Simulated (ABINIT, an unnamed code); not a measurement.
# Calcium (Fm-3m): electron-phonon coupling, part 4 of 6

How strong is the electron-phonon coupling in Calcium (Fm-3m)?

ABINIT 10.8.3; DFT PBE, scalar-relativistic, plane waves, PseudoDojo norm-conserving pseudopotentials.

So far. Step 7 (Dispersion): All branches are real along the path. Step 8 (Density of states): At 300 K the heat capacity has reached 97 % of the Dulong-Petit value. The relaxed cell has a = 5.528 Å (conventional setting).

### 10. Coupling on the Fermi surface

The double-delta sum over the Fermi surface is done by tetrahedra, which need no width.

Contents of eph.abi:

```
# electron-phonon driver
optdriver 7
eph_task 1
getwfk_filepath "nscfo_WFK"
getddb_filepath "all_DDB"
getdvdb_filepath "all_DVDB"
ddb_ngqpt 4 4 4
eph_intmeth 2
eph_fsewin 0.15
symdynmat 0
dipdip 0
dipquad 0
quadquad 0
ph_ngqpt 12 12 12
ph_nqshift 1
ph_qshift 0.0 0.0 0.0
ph_intmeth 1
ph_smear 3.0 meV
ph_ndivsm 8
ph_nqpath 3
ph_qpath 
    0.0 0.0 0.0
    0.5 0.0 0.5
    0.625 0.25 0.625
prtphdos 0

# basis, mesh and filling
ecut 28.0
ngkpt 16 16 16
nshiftk 1
shiftk 0.0 0.0 0.0
istwfk *1
occopt 7
tsmear 0.01
nband 11
nstep 100
diemac 1000000.0
prtebands 0
prtgsr 0

# cell and atoms
acell 3*1.0 Angstrom
rprim 
    0.0 2.76386458 2.76386458
    2.76386458 0.0 2.76386458
    2.76386458 2.76386458 0.0
ntypat 1
znucl 20
natom 1
typat 1
xred 
    0.0 0.0 0.0
pp_dirpath "./pseudo"
pseudos "Ca.upf"
```

Launch:

```
mrgdv merge all_DVDB dfpt_gammao_POT1 dfpt_qo_DS1_POT1 dfpt_qo_DS1_POT2 dfpt_qo_DS2_POT1 dfpt_qo_DS2_POT2 dfpt_qo_DS3_POT1 dfpt_qo_DS4_POT1 dfpt_qo_DS4_POT2 dfpt_qo_DS4_POT3 dfpt_qo_DS5_POT1 dfpt_qo_DS5_POT3 dfpt_qo_DS6_POT1 dfpt_qo_DS7_POT1 dfpt_qo_DS7_POT2
OMP_NUM_THREADS=1 mpirun -n 4 abinit eph.abi > eph.log
```

eph.abo, the main output file:

```text
[banners, grids, parts of the stress and lines that vanish by symmetry left out]
- input  file    -> eph.abi
- output file    -> eph.abo
- root for input  files -> ephi
- root for output files -> epho

 Symmetries : space group Fm -3 m (#225); Bravais cF (face-center cubic)
================================================================================
 Values of the parameters that define the memory need of the present run
     intxc =       0    ionmov =       0      iscf =       7    lmnmax =       6
     lnmax =       6     mgfft =      36  mpssoang =       3    mqgrid =    3001
     natom =       1  nloc_mem =       1    nspden =       1   nspinor =       1
    nsppol =       1      nsym =      48    n1xccc =    2501    ntypat =       1
    occopt =       7   xclevel =       2
-    mband =          11        mffmem =           1         mkmem =          37
       mpw =        2044          nfft =       46656          nkpt =         145
================================================================================
================================================================================

--------------------------------------------------------------------------------
------------- Echo of variables that govern the present computation ------------
--------------------------------------------------------------------------------
-
- outvars: echo of selected default values
-   iomode0 =  0 , fftalg0 =312 , wfoptalg0 =  0
-
- outvars: echo of global parameters not present in the input file
-  max_nthreads =    1
-
 -outvars: echo values of preprocessed input variables --------
            acell      1.8897261259E+00  1.8897261259E+00  1.8897261259E+00 Bohr
              amu      4.00780000E+01
        ddb_ngqpt        4    4    4
           dipdip           0
          dipquad           0
             ecut      2.80000000E+01 Hartree
       eph_fsewin      1.50000000E-01 Hartree
-          fftalg         312
           istwfk        1    0    0    0    0    0    0    0    1    0
                         0    0    0    0    0    0    0    0    0    0
                         0    0    0    0    0    0    0    0    0    0
                         0    0    0    0    0    0    0    0    0    0
                         0    0    0    0    0    0    0    0    0    0
                       outvar_i_n : Printing only first  50 k-points.
              ixc     -101130
              kpt      0.00000000E+00  0.00000000E+00  0.00000000E+00
                       6.25000000E-02  0.00000000E+00  0.00000000E+00
                       1.25000000E-01  0.00000000E+00  0.00000000E+00
                       1.87500000E-01  0.00000000E+00  0.00000000E+00
                       [...]
                       outvar_i_n : Printing only first  50 k-points.
         kptrlatt       16    0    0      0   16    0      0    0   16
          kptrlen      1.18181802E+02
P           mkmem          37
            natom           1
            nband          11
            ngfft          36      36      36
             nkpt         145
            nstep         100
             nsym          48
           ntypat           1
              occ      2.000000  2.000000  2.000000  2.000000  2.000000  0.000000
                       0.000000  0.000000  0.000000  0.000000  0.000000
                       2.000000  2.000000  2.000000  2.000000  2.000000  0.000000
                       0.000000  0.000000  0.000000  0.000000  0.000000
                       [...]
                       prtocc : prtvol=0, do not print more k-points.
           occopt           7
        optdriver           7
       ph_intmeth        1
        ph_ndivsm           8
         ph_ngqpt       12   12   12
        ph_nqpath           3
         ph_smear      1.10247967E-04 Hartree
        prtebands           0
           prtgsr           0
         prtphdos           0
         quadquad           0
            rprim      0.0000000000E+00  2.7638645800E+00  2.7638645800E+00
                       2.7638645800E+00  0.0000000000E+00  2.7638645800E+00
                       2.7638645800E+00  2.7638645800E+00  0.0000000000E+00
          spgroup         225
        symdynmat        0
           symrel      1  0  0   0  1  0   0  0  1      -1  0  0   0 -1  0   0  0 -1
                       0 -1  1   0 -1  0   1 -1  0       0  1 -1   0  1  0  -1  1  0
                      -1  0  0  -1  0  1  -1  1  0       1  0  0   1  0 -1   1 -1  0
                       0  1 -1   1  0 -1   0  0 -1       0 -1  1  -1  0  1   0  0  1
                       [...]
            typat      1
              wtk        0.00024    0.00195    0.00195    0.00195    0.00195    0.00195
                         0.00195    0.00195    0.00098    0.00146    0.00586    0.00586
                         0.00586    0.00586    0.00586    0.00586    0.00586    0.00586
                         0.00586    0.00586    0.00586    0.00586    0.00586    0.00293
                       [...]
                       outvars : Printing only first  50 k-points.
            znucl       20.00000

================================================================================

 chkinp: Checking input parameters for consistency.

================================================================================
== DATASET  1 ==================================================================
-   mpi_nproc: 4, omp_nthreads: 1 (-1 if OMP is not activated)

--- !DatasetInfo
iteration_state: {dtset: 1, }
dimensions: {natom: 1, nkpt: 145, mband: 11, nsppol: 1, nspinor: 1, nspden: 1, mpw: 2044, }
cutoff_energies: {ecut:  28.0, pawecutdg:  -1.0, }
electrons: {nelect:   1.00000000E+01, charge:   0.00000000E+00, occopt:   7.00000000E+00, tsmear:   1.00000000E-02, }
meta: {optdriver: 7, eph_task: 1, }
...

 mkfilename: getwfk from: nscfo_WFK

 mkfilename: getddb from: all_DDB

 mkfilename: getdvdb from: all_DVDB

- Reading GS states from WFK file: nscfo_WFK
- Reading DDB from file: all_DDB
- Reading DVDB from file: all_DVDB

  ==== Info on the Cryst% object ====
 Real(R)+Recip(G) space primitive vectors, cartesian coordinates (Bohr,Bohr^-1):
 R(1)=  0.0000000  5.2229471  5.2229471  G(1)= -0.0957314  0.0957314  0.0957314
 R(2)=  5.2229471  0.0000000  5.2229471  G(2)=  0.0957314 -0.0957314  0.0957314
 R(3)=  5.2229471  5.2229471  0.0000000  G(3)=  0.0957314  0.0957314 -0.0957314
 Unit cell volume ucvol=  2.8495539E+02 bohr^3
 Angles (23,13,12)=  6.00000000E+01  6.00000000E+01  6.00000000E+01 degrees
 Time-reversal symmetry is present
 Reduced atomic positions [iatom, xred, symbol]:
    1)    0.0000000  0.0000000  0.0000000  Ca

 DDB file with 8 blocks has been read.
- Cannot find dielectric tensor and Born effective charges in DDB file: all_DDB
 Values initialized with zeros.
- Cannot find quadrupole tensor in DDB file: all_DDB
 Values initialized with zeros.
       Homogeneous q point set in the B.Z.
 Grid q points  :       64
  1)   0.00000000E+00  0.00000000E+00  0.00000000E+00
  2)   2.50000000E-01  0.00000000E+00  0.00000000E+00
  3)   5.00000000E-01  0.00000000E+00  0.00000000E+00
  4)  -2.50000000E-01  0.00000000E+00  0.00000000E+00
  5)   0.00000000E+00  2.50000000E-01  0.00000000E+00
  6)   2.50000000E-01  2.50000000E-01  0.00000000E+00
  7)   5.00000000E-01  2.50000000E-01  0.00000000E+00
  8)  -2.50000000E-01  2.50000000E-01  0.00000000E+00
  9)   0.00000000E+00  5.00000000E-01  0.00000000E+00
 10)   2.50000000E-01  5.00000000E-01  0.00000000E+00
 11)   5.00000000E-01  5.00000000E-01  0.00000000E+00
 12)  -2.50000000E-01  5.00000000E-01  0.00000000E+00
 13)   0.00000000E+00 -2.50000000E-01  0.00000000E+00
 14)   2.50000000E-01 -2.50000000E-01  0.00000000E+00
[...]
58)   2.50000000E-01  5.00000000E-01 -2.50000000E-01
 59)   5.00000000E-01  5.00000000E-01 -2.50000000E-01
 60)  -2.50000000E-01  5.00000000E-01 -2.50000000E-01
 61)   0.00000000E+00 -2.50000000E-01 -2.50000000E-01
 62)   2.50000000E-01 -2.50000000E-01 -2.50000000E-01
 63)   5.00000000E-01 -2.50000000E-01 -2.50000000E-01
 64)  -2.50000000E-01 -2.50000000E-01 -2.50000000E-01

 The interatomic forces have been obtained

--- Pseudopotential description ------------------------------------------------
- pspini: atom type   1  psp file is ./pseudo/Ca.upf

   1.23347192E+02                                ecore*ucvol(ha*bohr**3)
--------------------------------------------------------------------------------

 Linear tetrahedron method.
 Mesh step:  10.0 (meV) with npts: 5688
 From emin: -42.0 to emax:  14.8 (eV)
 Number of k-points in the IBZ: 145
 Fermi level:   3.82082586E+00 (eV)
 Total electron DOS at Fermi level in states/eV:   1.37820177E+00
 Total number of electrons at eF:   10.0

- Writing electron DOS to file: epho_EDOS

 ==== Fermi surface info ====
 FS integration done with tetrahedron method
 Total number of k-points in the full mesh: 4096
 For spin: 1
    Number of BZ k-points close to the Fermi surface: 4096 [100.0 %]
    Maximum number of bands crossing the Fermi level: 6
    min band: 5
    Max band: 10

 q-point =    0.000000E+00    0.000000E+00    0.000000E+00
 Mode number    Frequency (Ha)  Linewidth (Ha)  Lambda(q,n)
    1        0.000000E+00    0.000000E+00    0.000000E+00
    2        0.000000E+00    0.000000E+00    0.000000E+00
    3        0.000000E+00    0.000000E+00    0.000000E+00

 q-point =    2.500000E-01    0.000000E+00    0.000000E+00
 Mode number    Frequency (Ha)  Linewidth (Ha)  Lambda(q,n)
    1        2.404456E-04    6.730238E-08    9.880603E-03
    2        2.404456E-04    6.730435E-08    9.880891E-03
    3        5.222016E-04    3.043476E-06    9.472838E-02

 q-point =    5.000000E-01    0.000000E+00    0.000000E+00
 Mode number    Frequency (Ha)  Linewidth (Ha)  Lambda(q,n)
    1        3.472853E-04    9.667123E-08    6.803167E-03
    2        3.472853E-04    9.667264E-08    6.803266E-03
    3        6.946771E-04    5.635587E-06    9.911967E-02

 q-point =    2.500000E-01    2.500000E-01    0.000000E+00
 Mode number    Frequency (Ha)  Linewidth (Ha)  Lambda(q,n)
    1        4.094970E-04    2.302569E-07    1.165461E-02
    2        4.094970E-04    2.302570E-07    1.165462E-02
    3        5.028156E-04    7.754289E-06    2.603222E-01

 q-point =    5.000000E-01    2.500000E-01    0.000000E+00
 Mode number    Frequency (Ha)  Linewidth (Ha)  Lambda(q,n)
    1        4.777853E-04    4.189902E-07    1.557848E-02
    2        5.265476E-04    4.984163E-07    1.525821E-02
[...]
q-point =   -2.500000E-01    2.500000E-01    0.000000E+00
 Mode number    Frequency (Ha)  Linewidth (Ha)  Lambda(q,n)
[...]
3        6.170447E-04    1.053130E-05    2.347660E-01

 q-point =    5.000000E-01    5.000000E-01    0.000000E+00
 Mode number    Frequency (Ha)  Linewidth (Ha)  Lambda(q,n)
    1        5.812314E-04    1.564701E-07    3.931152E-03
    2        5.812314E-04    1.564701E-07    3.931153E-03
    3        7.495565E-04    3.686784E-06    5.569620E-02

 q-point =   -2.500000E-01    5.000000E-01    2.500000E-01
 Mode number    Frequency (Ha)  Linewidth (Ha)  Lambda(q,n)
    1        4.899445E-04    2.249455E-06    7.953718E-02
    2        6.691818E-04    6.749487E-07    1.279290E-02
    3        6.691818E-04    6.749354E-07    1.279265E-02

 lambda=   0.1594

== END DATASET(S) ==============================================================
================================================================================

 -outvars: echo values of variables after computation
            acell      1.8897261259E+00  1.8897261259E+00  1.8897261259E+00 Bohr
           etotal      0.0000000000E+00
            fcart      0.0000000000E+00  0.0000000000E+00  0.0000000000E+00
           strten      0.0000000000E+00  0.0000000000E+00  0.0000000000E+00
================================================================================
```

This step gave:

```
electron-phonon coupling constant                   : 0.1594
density of states at the Fermi level                : 1.378 states/eV/cell
logarithmic mean frequency weighted by the coupling : 172.9 K
```

Couplings of single modes at the solved wavevectors; frequencies and widths converted from Hartree. Mode couplings:

```csv
q (fractions),mode,frequency (cm⁻¹),lambda,linewidth (GHz)
0.25 0 0,1,52.8,0.0099,0.44
0.25 0 0,2,52.8,0.0099,0.44
0.25 0 0,3,114.6,0.0947,20.03
0.5 0 0,1,76.2,0.0068,0.64
0.5 0 0,2,76.2,0.0068,0.64
0.5 0 0,3,152.5,0.0991,37.08
0.25 0.25 0,1,89.9,0.0117,1.52
0.25 0.25 0,2,89.9,0.0117,1.52
0.25 0.25 0,3,110.4,0.2603,51.02
0.5 0.25 0,1,104.9,0.0156,2.76
0.5 0.25 0,2,115.6,0.0153,3.28
0.5 0.25 0,3,151.4,0.0751,27.72
-0.25 0.25 0,1,74,0.0774,6.82
-0.25 0.25 0,2,121.4,0.002,0.49
-0.25 0.25 0,3,135.4,0.2348,69.29
0.5 0.5 0,1,127.6,0.0039,1.03
0.5 0.5 0,2,127.6,0.0039,1.03
0.5 0.5 0,3,164.5,0.0557,24.26
-0.25 0.5 0.25,1,107.5,0.0795,14.8
-0.25 0.5 0.25,2,146.9,0.0128,4.44
-0.25 0.5 0.25,3,146.9,0.0128,4.44
```

ω_log is not in the output file: it is worked out here from the mode couplings with the weights of the stars. The run also writes an interpolated α²F; it is smeared by 3 meV, which distorts soft spectra, and is not used here.

λ sums to 0.16 on the q mesh, where the acoustic modes at Γ count as zero; the strongest single coupling, 0.26, is that of mode 3 at q = (0.25 0.25 0) (the Gaussian sums give totals of 0.11 and 0.10), a spike that the Gaussian sums don't show.

(Part 4 of 6 ends here.)

[Host names and launcher messages were left out of these logs when they were recorded.]

[Logs are printed without paths, hosts, clocks, repeated set-up lines and the standing remarks that a program may print on its own settings, such as how far it seeks lower states.]

[Hosts, paths, dates, database ids (printed as entryN), source tags and the programs' standing remarks are cut or masked in the printed files.]
